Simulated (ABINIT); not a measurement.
# Dielectric function and optical constants of HfS2

Wanted: where HfS2 starts to absorb, how strongly, and its refractive index.

Method: DFT, PBE, plane waves with norm-conserving potentials (PseudoDojo 0.4.1), scalar-relativistic, independent-particle linear optical response without local fields, in ABINIT 10.8.3.

## Step 1: The starting structure

Symmetry: P-3m1, No. 164, trigonal system. Conventional cell: a = 3.640 Å, b = 3.640 Å, c = 6.056 Å, α = 90.00°, β = 90.00°, γ = 120.00°. Hf has 6 S at 2.54 Å nearest. Nearest to S lie 3 Hf at 2.54 Å. Farther neighbours and most contacts between anions are not listed.

## Step 2: Ground state, bands and velocity matrix elements

First the ground state: is it a metal or has it a gap?

This step: DFT, PBE, plane waves with norm-conserving potentials (PseudoDojo 0.4.1), scalar-relativistic, ground state, bands at fixed density and velocity matrix elements (ABINIT 10.8.3).

Contents of run.abi:

```
# ground state, bands on a dense mesh, and the derivatives d/dk of the wave functions
ndtset 3

ngkpt1 9 9 4
shiftk1 0.0 0.0 0.0
tolvrs1 1.0d-12
nband1 16
prtden1 1

iscf2 -2
getden2 1
ngkpt2 12 12 6
shiftk2 0.0 0.0 0.0
kptopt2 1
nband2 36
nbdbuf2 4
tolwfr2 1.0d-14

optdriver3 8
wfk_task3 "wfk_ddk"
prtevk3 1
getwfk3 2
getden3 1
iscf3 -2
ngkpt3 12 12 6
shiftk3 0.0 0.0 0.0
kptopt3 1
nband3 36

nshiftk 1
occopt 3
tsmear 0.001837
ecut 35.0
nstep 80
iomode 3
chksymbreak 0
chkprim 0
chksymtnons 0
acell 3*1.0 Angstrom
rprim
  3.639664180000 0.000000000000 0.000000000000
  -1.819832090000 3.152041641100 0.000000000000
  0.000000000000 0.000000000000 6.055562470000
natom 3
ntypat 2
znucl 72 16
typat 1 2 2
xred
  0.000000000000 0.000000000000 0.000000000000
  0.333333333300 0.666666666700 0.236047950000
  0.666666666700 0.333333333300 0.763952050000
pseudos "Hf.upf, S.upf"
```

Started as:

```sh
mpirun -n 4 abinit run.abi
```

Numbers of over 12 decimals in the logs are rounded to 6 here.

What it wrote:

```text
DATASET    1 : space group P-3 m 1 (#164); Bravais hP (primitive hexag.)
 DATASET    2 : space group P-3 m 1 (#164); Bravais hP (primitive hexag.)
 DATASET    3 : space group P-3 m 1 (#164); Bravais hP (primitive hexag.)
            ngfft          40      40      64
                         0.03704    0.03704    0.01852    0.01852    0.03704    0.00617
                         0.00617    0.01852    0.01852    0.01852    0.01852    0.01852
                         0.01852    0.01852    0.01852    0.03704    0.03704    0.03704
                         0.03704    0.03704    0.03704    0.03704    0.03704    0.03704
                         0.01235    0.00309    0.01852    0.01852    0.01852    0.01852
                         0.01852    0.03704    0.03704    0.01852    0.01852    0.03704
                         0.00347    0.00694    0.01389    0.01389    0.01389    0.01389
                         0.00694    0.01389    0.01389    0.00694    0.00694    0.01389
                         0.00231    0.00231    0.00694    0.00694    0.00694    0.00694
                         0.00694    0.00694    0.00694    0.00694    0.00694    0.00694
                         0.00694    0.01389    0.01389    0.01389    0.01389    0.01389
                         0.01389    0.01389    0.01389    0.01389    0.01389    0.01389
                         0.01389    0.01389    0.01389    0.01389    0.01389    0.01389
                         0.00347    0.00694    0.01389    0.01389    0.01389    0.01389
                         0.00694    0.01389    0.01389    0.00694    0.00694    0.01389
                         0.00231    0.00231    0.00694    0.00694    0.00694    0.00694
[...]
== DATASET  1 ==================================================================
 Real(R)+Recip(G) space primitive vectors, cartesian coordinates (Bohr,Bohr^-1):
 R(1)=  6.8779685  0.0000000  0.0000000  G(1)=  0.1453918  0.0839420  0.0000000
 R(2)= -3.4389842  5.9564954  0.0000000  G(2)=  0.0000000  0.1678840  0.0000000
 R(3)=  0.0000000  0.0000000 11.4433546  G(3)=  0.0000000  0.0000000  0.0873870
 Unit cell volume ucvol=  4.6881808E+02 bohr^3
 Angles (23,13,12)=  9.00000000E+01  9.00000000E+01  1.20000000E+02 degrees
 getcut: wavevector=  0.0000  0.0000  0.0000  ngfft=  40  40  64
     iter   Etot(hartree)      deltaE(h)  residm     vres2
 ETOT  1  -78.581702058961    -7.858E+01 5.940E-02 3.192E+02
 ETOT  2  -78.626919425749    -4.522E-02 1.385E-02 3.305E+02
 ETOT  3  -78.660070652555    -3.315E-02 8.804E-03 1.995E+00
 ETOT  4  -78.660272178676    -2.015E-04 2.562E-03 1.901E-01
 ETOT  5  -78.660283314293    -1.114E-05 2.547E-03 7.759E-03
 ETOT  6  -78.660283562245    -2.480E-07 1.310E-03 1.893E-03
 ETOT  7  -78.660283635046    -7.280E-08 5.537E-04 6.195E-05
 ETOT  8  -78.660283636814    -1.768E-09 6.522E-04 3.330E-06
 ETOT  9  -78.660283636929    -1.148E-10 3.519E-04 6.082E-08
 ETOT 10  -78.660283636929    -4.832E-13 3.600E-04 4.318E-10
 ETOT 11  -78.660283636929    -1.137E-13 2.284E-04 2.251E-11
 ETOT 12  -78.660283636930    -2.984E-13 2.099E-04 1.611E-12
 ETOT 13  -78.660283636928     1.805E-12 2.067E-04 3.409E-14
 At SCF step   13       vres2   =  3.41E-14 < tolvrs=  1.00E-12 =>converged.
 Cartesian components of stress tensor (hartree/bohr^3)
  sigma(1 1)= -4.89498076E-05  sigma(3 2)=  0.00000000E+00
  sigma(2 2)= -4.89498075E-05  sigma(3 1)=  0.00000000E+00
  sigma(3 3)= -7.77705629E-05  sigma(2 1)=  0.00000000E+00
 Mean square residual over all n,k,spin=   10.498E-07; max=  20.670E-05
 Fermi (or HOMO) energy (hartree) =   0.18413   Average Vxc (hartree)=  -0.35350
 Eigenvalues (hartree) for nkpt=  43  k points:
 kpt#   1, nband= 16, wtk=  0.00309, kpt=  0.0000  0.0000  0.0000 (reduced coord)
  -2.11664   -0.96438   -0.96038   -0.96038   -0.31575   -0.25498   -0.00503    0.06061
   0.06061    0.15927    0.16011    0.16011    0.23684    0.23684    0.26190    0.36700
   2.00000    2.00000    2.00000    2.00000    2.00000    2.00000    2.00000    2.00000
   2.00000    2.00000    2.00000    2.00000    0.00000    0.00000    0.00000    0.00000
kinetic             :  2.21191629675574E+01
hartree             :  1.85247875412030E+01
xc                  : -2.06273461461727E+01
Ewald energy        : -4.65583702050105E+01
psp_core            :  2.04671576429059E+00
local_psp           : -5.99423653638560E+01
non_local_psp       :  5.77713181809065E+00
internal            : -7.86602836238976E+01
'-kT*entropy'       : -1.30303359060911E-08
total_energy        : -7.86602836369279E+01
total_energy_eV     : -2.14045536026286E+03
 Cartesian components of stress tensor (hartree/bohr^3)
  sigma(1 1)= -4.89498076E-05  sigma(3 2)=  0.00000000E+00
  sigma(2 2)= -4.89498075E-05  sigma(3 1)=  0.00000000E+00
  sigma(3 3)= -7.77705629E-05  sigma(2 1)=  0.00000000E+00
-Cartesian components of stress tensor (GPa)         [Pressure=  1.7228E+00 GPa]
== DATASET  2 ==================================================================
 Real(R)+Recip(G) space primitive vectors, cartesian coordinates (Bohr,Bohr^-1):
 R(1)=  6.8779685  0.0000000  0.0000000  G(1)=  0.1453918  0.0839420  0.0000000
 R(2)= -3.4389842  5.9564954  0.0000000  G(2)=  0.0000000  0.1678840  0.0000000
 R(3)=  0.0000000  0.0000000 11.4433546  G(3)=  0.0000000  0.0000000  0.0873870
 Unit cell volume ucvol=  4.6881808E+02 bohr^3
 Angles (23,13,12)=  9.00000000E+01  9.00000000E+01  1.20000000E+02 degrees
 getcut: wavevector=  0.0000  0.0000  0.0000  ngfft=  40  40  64
 Mean square residual over all n,k,spin=   51.318E-16; max=  99.988E-16
 Eigenvalues (hartree) for nkpt= 100  k points:
 kpt#   1, nband= 36, wtk=  0.00116, kpt=  0.0000  0.0000  0.0000 (reduced coord)
  -2.11664   -0.96438   -0.96038   -0.96038   -0.31575   -0.25498   -0.00503    0.06061
   0.06061    0.15927    0.16011    0.16011    0.23684    0.23684    0.26190    0.36473
   0.36699    0.36699    0.37835    0.51396    0.51396    0.59049    0.63891    0.68091
   0.68323    0.68323    0.69877    0.69877    0.75241    0.75241    0.77420    0.78923
   0.88804    0.92151    0.92151    1.01404
== DATASET  3 ==================================================================
            ngfft          40      40      64
[...]
0.01389    0.01389    0.01389    0.01389    0.01389    0.01389
                         0.00347    0.00694    0.01389    0.01389    0.01389    0.01389
                         0.00694    0.01389    0.01389    0.00694    0.00694    0.01389
                         0.00231    0.00231    0.00694    0.00694    0.00694    0.00694
                         0.00694    0.00694    0.00694    0.00694    0.00694    0.00694
                         0.00694    0.01389    0.01389    0.01389    0.01389    0.01389
                         0.01389    0.01389    0.01389    0.01389    0.01389    0.01389
                         0.01389    0.01389    0.01389    0.01389    0.01389    0.01389
[shortened to cell, iterations, levels, energies and stress; the echo of variables, forces, comments, warnings and credits are left out]
```

The job ended after 7.1 min (4 MPI ranks of AMD EPYC (Zen 3), shared host; peak memory 0.17 GiB).

Read-outs, printed or worked out from the files:

- total energy: -78.66 Ha
- gap on the k-mesh: 1.215 eV
- direct gap on the mesh: 1.942 eV

There is a gap, 1.21 eV on this mesh (points off the mesh can give less), so no carriers' term is needed.

## Step 3: Optical response

With the density converged, the vertical transitions are summed over the zone.

This step: DFT, PBE, plane waves with norm-conserving potentials (PseudoDojo 0.4.1), scalar-relativistic, independent-particle linear optical response without local fields (ABINIT 10.8.3).

Contents of optic.abi:

```
&FILES
 ddkfile_1 = 'runo_DS3_1_EVK.nc',
 ddkfile_2 = 'runo_DS3_2_EVK.nc',
 ddkfile_3 = 'runo_DS3_3_EVK.nc',
 wfkfile = 'runo_DS2_WFK.nc'
/
&PARAMETERS
 broadening = 0.001470,
 domega = 0.0014700,
 maxomega = 0.58799,
 scissor = 0.0,
 tolerance = 0.002,
 nband_sum = 32
/
&COMPUTATIONS
 num_lin_comp = 2,
 lin_comp = 11, 33,
 num_nonlin_comp = 0,
 num_linel_comp = 0,
 num_nonlin2_comp = 0
/
```

Started as:

```sh
optic optic.abi
```

What it wrote:

```text

 OPTIC has originally been developed by
 S. Sharma, J. K. Dewhurst and C. Ambrosch-Draxl, Phys. Rev. B 67, 165332 (2003), and
 S. Sharma and C. Ambrosch-Draxl, Physica Scripta T 109 (2004).

 rprimd(bohr)      =   6.87797   0.00000   0.00000
                      -3.43898   5.95650   0.00000
                       0.00000   0.00000  11.44335
 natom             =       3
 nkpt,mband        =     100      36
 ecut              =  35.00000 Ha
 newocc: new Fermi energy is       0.184032 , with nelect=     24.000000, Number of bisection calls: 24
 Fermi level: 5.0078  (eV)

 fermie            =   0.18403 Ha   5.00776 eV
 Scissor shift     =   0.00000 Ha
 Tolerance on closeness to singularities     =   0.00200 Ha
 Smearing factor      =   0.00147 Ha
 Will use the antiresonant approximation (meaning that the antiresonant terms are neglected)
 Will not perform the bands decomposition
 linear coeffs to be calculated :
 11 33
 non-linear coeffs to be calculated :

 electronic part of electro-optic coeffs to be calculated :

 non-linear coeffs (V2) to be calculated :

 linear optic matrix elements will be printed :0
 optic : Call pmat2cart
 No scissor shift to be applied. Returning to main optic routine.
 optic : Call linopt
  linopt            1           1
 calculated the component:           1           1   of dielectric function
  with broadening:         (0.000000,1.46999999999999995E-003)
 and scissors shift:   0.000000
 energy window:   82.424554      eV   3.029046      Ha
  linopt            3           3
 calculated the component:           3           3   of dielectric function
  with broadening:         (0.000000,1.46999999999999995E-003)
 and scissors shift:   0.000000
 energy window:   82.424554      eV   3.029046      Ha
 optic : Call nlinopt
 optic : Call linelop
 optic : Call nonlinopt

================================================================================

 Calculation completed.
-
program: optic
version: 10.8.3
start_datetime:
end_datetime:
overall_cpu_time:           1.0
overall_wall_time:           1.0
mpi_procs: 1
omp_threads: 1
...
```

Run time: 1.9 s. Hardware: 1 thread; peak memory 0.06 GiB.

This step gave:

| Item | Value |
| --- | --- |
| electronic dielectric constant ε∞, mean over x, y and z (by symmetry where fewer were run) | 9.149 |

The Im ε has structure finer than the step of the table below, so its rows give means over 0.5 eV, whole bins alone (the curve runs from 0.0400 to 15.9 eV). Peaks (eV: height): E ∥ x 2.36: 22.4, 2.60: 29.7, 3.12: 15.1, 5.64: 12.2, 6.32: 11.6; E ∥ z 5.76: 9.22, 6.44: 8.45, 6.88: 8.39, 7.68: 9.63, 8.08: 8.27, 8.68: 10.2, 8.96: 8.05.

Sum at mesh points, not converged in k; values under the direct gap are tails of Lorentzian lines. Im ε against photon energy; means over each step:

| photon energy (eV) | E ∥ x | E ∥ z |
| --- | --- | --- |
| 0.5 | 0.0361 | 0.0157 |
| 1.0 | 0.0927 | 0.0402 |
| 1.5 | 0.251 | 0.119 |
| 2.0 | 3.39 | 2.30 |
| 2.5 | 19.7 | 4.65 |
| 3.0 | 12.8 | 4.18 |
| 3.5 | 4.55 | 2.97 |
| 4.0 | 3.28 | 4.06 |
| 4.5 | 4.22 | 2.87 |
| 5.0 | 5.14 | 3.77 |
| 5.5 | 9.45 | 6.07 |
| 6.0 | 8.90 | 7.77 |
| 6.5 | 9.25 | 7.04 |
| 7.0 | 7.58 | 6.91 |
| 7.5 | 5.49 | 6.79 |
| 8.0 | 4.48 | 6.63 |
| 8.5 | 4.56 | 8.23 |
| 9.0 | 3.78 | 7.13 |
| 9.5 | 3.79 | 4.70 |
| 10.0 | 3.77 | 2.96 |
| 10.5 | 2.74 | 2.30 |
| 11.0 | 1.94 | 2.21 |
| 11.5 | 1.71 | 1.96 |
| 12.0 | 2.04 | 1.79 |
| 12.5 | 2.11 | 2.14 |
| 13.0 | 1.98 | 2.42 |
| 13.5 | 1.97 | 2.88 |
| 14.0 | 1.70 | 2.09 |
| 14.5 | 1.42 | 1.29 |
| 15.0 | 1.25 | 1.15 |
| 15.5 | 1.05 | 0.929 |

The reflectivity at normal incidence has structure finer than the step of the table below, so its rows give means over 0.5 eV, whole bins alone (the curve runs from 0.0400 to 15.9 eV). Peaks (eV: height): E ∥ x 2.64: 58.5, 3.36: 63.3, 7.00: 45.5, 7.32: 46.2, 10.40: 47.0, 10.92: 45.1, 15.72: 47.5; E ∥ z 8.72: 48.1, 9.24: 54.8, 9.92: 58.1, 14.28: 50.8, 14.52: 51.4, 15.00: 47.8, 15.88: 52.3.

Sum at mesh points, not converged in k. Reflectivity at normal incidence against photon energy; means over each step:

```
photon energy (eV)  E ∥ x (%)  E ∥ z (%)
               0.5       27.9       20.6
               1.0       29.2       21.4
               1.5       32.2       23.4
               2.0       39.6       28.3
               2.5       51.3       25.4
               3.0       43.9       24.9
               3.5       35.8       20.1
               4.0       17.9       22.8
               4.5       23.3       21.2
               5.0       26.2       23.9
               5.5       35.6       29.1
               6.0       35.2       31.6
               6.5       41.1       30.4
               7.0       40.7       30.2
               7.5       40.8       30.8
               8.0       34.0       31.5
               8.5       35.4       37.2
               9.0       34.2       45.0
               9.5       32.1       46.9
              10.0       37.1       50.2
              10.5       41.6       41.2
              11.0       40.5       34.8
              11.5       29.2       31.3
              12.0       26.1       24.1
              12.5       27.3       23.5
              13.0       27.6       23.7
              13.5       31.5       28.1
              14.0       33.7       44.1
              14.5       36.0       45.7
              15.0       40.0       43.9
              15.5       42.1       46.4
```

The loss function −Im 1/ε at q → 0 has structure finer than the step of the table below, so its rows give means over 0.5 eV, whole bins alone (the curve runs from 0.0400 to 15.9 eV). Peaks (eV: height): E ∥ x 11.56: 0.589, 12.20: 0.522, 13.12: 0.531, 13.48: 0.477, 13.92: 0.527, 14.60: 0.618, 15.24: 0.611; E ∥ z 10.84: 0.473, 11.24: 0.453, 11.52: 0.615, 12.00: 0.620, 12.72: 0.595, 13.36: 0.445, 14.64: 0.531.

Sum at mesh points, not converged in k; values under the direct gap are tails of Lorentzian lines. Loss function −Im 1/ε at q → 0 against energy loss; means over each step:

```csv
energy loss (eV),E ∥ x,E ∥ z
0.5,3.3e-4,3.1e-4
1.0,7.3e-4,7.3e-4
1.5,0.00140,0.00168
2.0,0.00780,0.0198
2.5,0.0336,0.0705
3.0,0.0736,0.0651
3.5,0.222,0.0780
4.0,0.128,0.0856
4.5,0.0800,0.0606
5.0,0.0739,0.0617
5.5,0.0740,0.0656
6.0,0.0995,0.0913
6.5,0.109,0.120
7.0,0.129,0.121
7.5,0.168,0.132
8.0,0.216,0.143
8.5,0.209,0.116
9.0,0.247,0.125
9.5,0.255,0.159
10.0,0.234,0.196
10.5,0.265,0.302
11.0,0.355,0.373
11.5,0.512,0.443
12.0,0.468,0.534
12.5,0.446,0.463
13.0,0.469,0.409
13.5,0.436,0.339
14.0,0.467,0.297
14.5,0.510,0.406
15.0,0.507,0.470
15.5,0.541,0.513
```

From ε follow the optical constants at some laser and lamp lines:

```
wavelength (nm)   n x    k x  R (%) x   1/α x   n z    k z  R (%) z   1/α z
           1064  3.41  0.018     29.9  4.8 µm  2.75  0.009     21.8  9.0 µm
            800  3.65  0.035     32.5  1.8 µm  2.89  0.021     23.6  3.1 µm
            633  4.31  0.195     38.9  259 nm  3.28  0.303     28.7  166 nm
            532  5.20  1.931     50.9   22 nm  2.92  1.071     29.2   40 nm
            308  2.26  0.919     21.3   27 nm  2.58  1.095     26.4   22 nm
            248  2.79  0.692     24.8   29 nm  2.72  0.760     24.6   26 nm
            193  2.15  2.323     43.9  6.6 nm  2.47  1.707     33.9  9.0 nm
```

Below the direct gap, k and the depth come from the tails of the Lorentzian lines, not from transitions.

Rows near the edge hang on the gap, which this functional as a rule makes too small, and phonon-assisted absorption is left out.

## Step 4: Results

```
electronic dielectric constant ε∞, mean over x, y and z (by symmetry where fewer were run) (independent particles) : 9.15
```

What this shows: At this level (PBE, independent particles) HfS2 has a mean ε∞ = 9.15 and n = 3.29 at 1550 nm (E ∥ x). On the mesh the gap is 1.21 eV and the least direct gap 1.94 eV, so on this mesh the band edges lie at different points. The static values by axis are 10.23 (x), 6.98 (z). Excitons and phonon-assisted transitions are missing, and so are local fields; PBE gaps are as a rule too small, which pulls the onset down and ε∞ up. Spin-orbit coupling is left out although heavy atoms are present. The sum runs over mesh points 0.17 Å⁻¹ apart with no interpolation, so peaks are partly noise of the mesh and static values carry its error.

[Logs are printed without paths, hosts, clocks, repeated set-up lines and the standing remarks that a program may print on its own settings, such as how far it seeks lower states.]

[Hosts, paths, dates, database ids (printed as entryN), source tags and the programs' standing remarks are cut or masked in the printed files.]
